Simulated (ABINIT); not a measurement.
An input for ABINIT 10.8.3 (CsI (Pm-3m)):

```
acell 3*1.0 Angstrom
rprim 
  4.566700000000 0.000000000000 0.000000000000
  0.000000000000 4.566700000000 0.000000000000
  0.000000000000 0.000000000000 4.566700000000
ntypat 2
znucl 55 53
natom 2
typat 1 2
xred 
  0.000000000000 0.000000000000 0.000000000000
  0.500000000000 0.500000000000 0.500000000000
pp_dirpath "pseudos"
pseudos "Cs.upf, I.upf"
ecut 31
ngkpt 4 4 4
nshiftk 1
shiftk 0 0 0
kptopt 1
chksymbreak 0
iscf -2
irdden 1
istwfk *1
nband 101
nbdbuf 8
tolwfr 1e-09
nstep 60
prtvol 0
indata_prefix "in"
outdata_prefix "out"
tmpdata_prefix "tmp"
```

```sh
OMP_NUM_THREADS=1 mpirun -n 8 abinit run.abi > log
```

Q: Estimate wall time and host memory on 8 MPI ranks of AMD EPYC 9B45 (Zen 5), shared host.

It took 22 s; on shared hardware allow 11 s to 45 s. Peak host memory was 0.66 GiB.

[Paths, hosts, dates, memory and timing lines, banners, echoed tables and standing remarks are left out of the program output.]

[Logs are printed without paths, hosts, clocks, repeated set-up lines and the standing remarks that a program may print on its own settings, such as how far it seeks lower states.]

[Runs of the session that timed out or met a known fault of the program may be left out.]

[Hosts, paths, dates, database ids (printed as entryN), source tags and the programs' standing remarks are cut or masked in the printed files.]

[G0W0 gaps are taken among the corrected bands and points alone; a level outside them can change the order at an edge.]

[Where the unnamed code stands beside ABINIT at settings called matched, ABINIT's density can come from a denser mesh and the files from another edition; pairs whose starting gaps differed by over 0.03 eV were left out, so agreement reads better than it is.]
